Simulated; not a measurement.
## ZrSi2: convergence and level of theory in optics

Settings are changed, step by step, from a base run on ZrSi2. The cell comes from an older database entry, whose edges can differ from later determinations, mostly by under a per cent.

Program: an electronic-structure code. Level of theory: DFT, PBE, plane-wave PAW, default files, scalar-relativistic, independent-particle optical response without local fields. Results are calculated unless marked as measured.

Report form: the programs' logs are mostly left out.

The database entry behind the starting cell differs from later determinations by our own check (a about 0.3 % long), so it need not match the best structure at ambient conditions.

## 1. Set-up

Symmetry: Cmcm, No. 63, orthorhombic system. The conventional cell has a = 3.706 Å, b = 14.735 Å, c = 3.672 Å, α = 90.00°, β = 90.00°, γ = 90.00°. Nearest to Zr lie 10 Si at 2.72 to 2.97 Å. Nearest to Si lie 4 Si at 2.61 Å and 4 Zr at 2.81 to 2.83 Å. Nearest to Si lie 2 Si at 2.40 Å and 6 Zr at 2.72 to 2.97 Å. Farther neighbours are not listed.

## 2. Spectrum

With the density converged, the vertical transitions are summed over the zone.

The input, input.yaml:

```yaml
crystal:
  lattice:
    - [1.853, -7.3675, 0.0]
    - [1.853, 7.3675, 0.0]
    - [0.0, 0.0, 3.672]
  atoms:
    - { symbol: Zr, position: [0.1054, 0.8946, 0.25] }
    - { symbol: Zr, position: [0.8946, 0.1054, 0.75] }
    - { symbol: Si, position: [0.7504, 0.2496, 0.25] }
    - { symbol: Si, position: [0.2496, 0.7504, 0.75] }
    - { symbol: Si, position: [0.4478, 0.5522, 0.25] }
    - { symbol: Si, position: [0.5522, 0.4478, 0.75] }
kpoints:
  mp_grid: { grid: [6, 6, 6] }
scf:
  occupations: { method: fermi_dirac, width: 0.05 }
hamiltonian:
  xc: pbe
  pseudopotentials: { kind: paw }
output:
  optics:
    e_range: [0, 20]
    de: 0.05
    sigma: 0.1
    drude_damping: 0.1
    nscf_kmesh: { grid: [6, 6, 6] }
    bands: { spectra_wanted_up_to: 20 }
```

On the command line:

```bash
dft run input.yaml --threads 4 --pin off --max-ram 8192MiB --backend cpu --events-out ev --progress --plain --runs-dir out
```

The job ended after 3.4 min (4 threads of Arm Neoverse V1, shared host; peak memory 1.6 GiB).

Read-outs, printed or worked out from the files:

| Quantity | Value |
| --- | --- |
| main peak of the optical conductivity above 1 eV, first axis | 5.183 eV |
| Drude plasma energy, first axis | 3.867 eV |
| bands summed | 70 |
| spectra valid up to | 23.18 eV |
| program's estimate of the k-sum error in Im epsilon | 0.09 % |
| electrons in the f-sum | 34.64 |

The Im ε has structure finer than the step of the table below, so its rows give means over 0.5 eV, whole bins alone (the curve runs from 0.3 to 17.1 eV). Peaks (eV: height): E ∥ x 2.15: 27.9; E ∥ y 2.25: 33.5; E ∥ z 1.60: 28.1, 3.90: 24.7.

Table of Im ε by photon energy; means over each step:

| photon energy (eV) | E ∥ x | E ∥ y | E ∥ z |
| --- | --- | --- | --- |
| 1.0 | 40.2 | 26.6 | 22.7 |
| 1.5 | 23.1 | 26.6 | 26.0 |
| 2.0 | 27.1 | 29.0 | 24.4 |
| 2.5 | 21.2 | 30.9 | 21.8 |
| 3.0 | 19.0 | 25.8 | 22.0 |
| 3.5 | 19.7 | 18.4 | 21.5 |
| 4.0 | 17.6 | 14.4 | 23.3 |
| 4.5 | 16.3 | 13.5 | 18.5 |
| 5.0 | 15.9 | 16.1 | 15.0 |
| 5.5 | 12.1 | 12.9 | 13.4 |
| 6.0 | 9.82 | 11.6 | 11.0 |
| 6.5 | 8.44 | 9.98 | 7.94 |
| 7.0 | 6.44 | 6.63 | 6.09 |
| 7.5 | 4.55 | 5.11 | 4.56 |
| 8.0 | 3.57 | 3.98 | 3.27 |
| 8.5 | 2.82 | 2.93 | 2.48 |
| 9.0 | 2.48 | 2.22 | 2.04 |
| 9.5 | 2.07 | 1.88 | 1.55 |
| 10.0 | 1.59 | 1.41 | 1.26 |
| 10.5 | 1.22 | 1.14 | 1.03 |
| 11.0 | 1.000 | 0.980 | 0.850 |
| 11.5 | 0.757 | 0.807 | 0.677 |
| 12.0 | 0.604 | 0.651 | 0.557 |
| 12.5 | 0.499 | 0.475 | 0.461 |
| 13.0 | 0.492 | 0.387 | 0.392 |
| 13.5 | 0.365 | 0.319 | 0.325 |
| 14.0 | 0.282 | 0.264 | 0.277 |
| 14.5 | 0.235 | 0.236 | 0.231 |
| 15.0 | 0.200 | 0.198 | 0.200 |
| 15.5 | 0.174 | 0.176 | 0.209 |
| 16.0 | 0.151 | 0.155 | 0.184 |
| 16.5 | 0.125 | 0.134 | 0.157 |

## 3. Functional LDA

The cell stays as it is, so only the potential changes with the functional.

This step: DFT, LDA, plane-wave PAW, default files, scalar-relativistic, independent-particle optical response without local fields.

Changes to input.yaml since step 2:

```diff
@@ -17,3 +17,3 @@
 hamiltonian:
-  xc: pbe
+  xc: lda
   pseudopotentials: { kind: paw }
```

The job ended after 3.5 min (4 threads; peak memory 1.6 GiB).

This step gave:

```
main peak of the optical conductivity above 1 eV, first axis : 5.109 eV
Drude plasma energy, first axis                              : 3.866 eV
spectra valid up to                                          : 23.05 eV
electrons in the f-sum                                       : 34.57
```

The runs together, line E ∥ x. Table of Im ε, E ∥ x by photon energy; read off at these points:

| photon energy (eV) | base run | functional LDA |
| --- | --- | --- |
| 0.50 | 71.3 | 72.5 |
| 1.00 | 39.1 | 38.6 |
| 1.50 | 21.8 | 21.7 |
| 2.00 | 26.3 | 26.6 |
| 2.15 | 27.9 | 28.4 |
| 2.50 | 20.7 | 20.8 |
| 3.00 | 18.9 | 19.4 |
| 3.50 | 20.6 | 20.2 |
| 4.00 | 17.7 | 17.9 |
| 4.50 | 16.1 | 16.4 |
| 5.00 | 16.1 | 16.4 |
| 5.50 | 11.4 | 11.3 |
| 6.00 | 9.93 | 9.86 |
| 6.50 | 8.57 | 8.81 |
| 7.00 | 6.33 | 5.88 |
| 7.50 | 4.48 | 4.40 |
| 8.00 | 3.54 | 3.39 |
| 8.50 | 2.86 | 2.83 |
| 9.00 | 2.51 | 2.45 |
| 9.50 | 2.07 | 2.05 |
| 10.00 | 1.59 | 1.53 |
| 10.50 | 1.21 | 1.18 |
| 11.00 | 1.01 | 0.984 |
| 11.50 | 0.783 | 0.755 |
| 12.00 | 0.624 | 0.615 |
| 12.50 | 0.499 | 0.500 |
| 13.00 | 0.478 | 0.475 |
| 13.50 | 0.351 | 0.338 |
| 14.00 | 0.283 | 0.282 |
| 14.50 | 0.233 | 0.233 |
| 15.00 | 0.201 | 0.200 |
| 15.50 | 0.176 | 0.175 |
| 16.00 | 0.150 | 0.150 |
| 16.50 | 0.122 | 0.124 |
| 17.00 | 0.107 | 0.105 |

The conductivity's main peak above 1 eV goes from 5.18 to 5.11 eV and the Drude plasma energy along the first axis stays at 3.87 eV, at about the same cost.

## 4. Functional r2SCAN

r2SCAN is a meta-GGA; through the kinetic-energy density it tends to open gaps somewhat over a GGA.

This step: DFT, r2SCAN, plane-wave PAW, default files, scalar-relativistic, independent-particle optical response without local fields.

Changes to input.yaml since step 3:

```diff
@@ -17,3 +17,3 @@
 hamiltonian:
-  xc: lda
+  xc: r2scan
   pseudopotentials: { kind: paw }
```

Run time: 4.4 min. Hardware: 4 threads; peak memory 1.9 GiB; 17 min of CPU time.

Read-outs, printed or worked out from the files:

* main peak of the optical conductivity above 1 eV, first axis: 5.635 eV
* Drude plasma energy, first axis: 3.920 eV
* spectra valid up to: 24.67 eV
* program's estimate of the k-sum error in Im epsilon: 0.16 %
* electrons in the f-sum: 36.45

The Im ε, E ∥ x has structure finer than the step of the table below, so its rows give means over 0.5 eV, whole bins alone (the curve runs from 0.3 to 17.1 eV). Peaks (eV: height): base run 2.15: 27.9; functional r2SCAN 1.95: 25.7.

The runs together, line E ∥ x. Table of Im ε, E ∥ x by photon energy; means over each step:

| photon energy (eV) | base run | functional r2SCAN |
| --- | --- | --- |
| 1.0 | 40.2 | 41.3 |
| 1.5 | 23.1 | 22.6 |
| 2.0 | 27.1 | 24.7 |
| 2.5 | 21.2 | 21.4 |
| 3.0 | 19.0 | 16.7 |
| 3.5 | 19.7 | 17.9 |
| 4.0 | 17.6 | 16.8 |
| 4.5 | 16.3 | 15.5 |
| 5.0 | 15.9 | 14.2 |
| 5.5 | 12.1 | 14.1 |
| 6.0 | 9.82 | 10.6 |
| 6.5 | 8.44 | 8.82 |
| 7.0 | 6.44 | 7.70 |
| 7.5 | 4.55 | 6.25 |
| 8.0 | 3.57 | 4.47 |
| 8.5 | 2.82 | 3.58 |
| 9.0 | 2.48 | 2.79 |
| 9.5 | 2.07 | 2.50 |
| 10.0 | 1.59 | 2.13 |
| 10.5 | 1.22 | 1.69 |
| 11.0 | 1.000 | 1.30 |
| 11.5 | 0.757 | 1.06 |
| 12.0 | 0.604 | 0.824 |
| 12.5 | 0.499 | 0.648 |
| 13.0 | 0.492 | 0.525 |
| 13.5 | 0.365 | 0.478 |
| 14.0 | 0.282 | 0.451 |
| 14.5 | 0.235 | 0.314 |
| 15.0 | 0.200 | 0.259 |
| 15.5 | 0.174 | 0.216 |
| 16.0 | 0.151 | 0.184 |
| 16.5 | 0.125 | 0.165 |

The conductivity's main peak above 1 eV goes from 5.18 to 5.63 eV and the Drude plasma energy along the first axis goes from 3.87 to 3.92 eV, at 1.3 times the base run's time.

## 5. Spin-orbit coupling

Does spin-orbit coupling matter here? It needs spinor wave functions, so it costs several times more.

This step: DFT, PBE, plane-wave PAW, default files, with spin-orbit coupling, independent-particle optical response without local fields.

Changes to input.yaml since step 4:

```diff
@@ -17,4 +17,7 @@
 hamiltonian:
-  xc: r2scan
-  pseudopotentials: { kind: paw }
+  xc: pbe
+  pseudopotentials: { kind: paw_fr }
+magnetization:
+  noncollinear: true
+  spin_orbit: true
 output:
```

Run time: 18 min. Hardware: 4 threads; peak memory 4.6 GiB.

The run was cut off at the time limit after its SCF cycle had converged; no result of it is taken.

## 6. The ladder

Missteps, static runs and runs along another axis are left out of this table.

Times are for 4 threads of Arm Neoverse V1, shared host. Results by setting:

| no. | run | main peak of the optical conductivity above 1 eV, first axis (eV) | Drude plasma energy, first axis (eV) | time | memory (GiB) |
| --- | --- | --- | --- | --- | --- |
| 1 | spectrum | 5.183 | 3.867 | 3.4 min | 1.6 |
| 2 | functional LDA | 5.109 | 3.866 | 3.5 min | 1.6 |
| 3 | functional r2SCAN | 5.635 | 3.920 | 4.4 min | 1.9 |

## 7. Results

- main peak of the optical conductivity above 1 eV, first axis: 5.18 eV
- Drude plasma energy, first axis: 3.87 eV

What this shows: The Drude plasma energy along the first axis moves most in “functional r2SCAN” (+1 %). It changes by under 1 % in “functional LDA”. Along x the bare Drude plasma energy is 3.9 eV; Re ε first rises through zero at 1.29 eV, far lower, because interband transitions screen the carriers. Im ε is 24 there, so the loss peak at that energy is weak. In the base run ε includes the program's bounded estimate of what the bands above those summed add. The carriers' damping of 0.1 eV is typed, not computed; at 0.8 eV the carriers give 5 % of Im ε along the first axis; the rest comes from the sum over bands, which at low energy also holds close bands and the noise of the mesh. The Fermi-Dirac width of 0.05 eV acts as an electron temperature of 580 K in the carriers' term. Besides steps told in other documents, this task had 1 step that ran out of time; those not told in a step above aren't shown.

[Logs are printed without paths, hosts, clocks, repeated set-up lines and the standing remarks that a program may print on its own settings, such as how far it seeks lower states.]

[Hosts, paths, dates, database ids (printed as entryN), source tags and the programs' standing remarks are cut or masked in the printed files.]
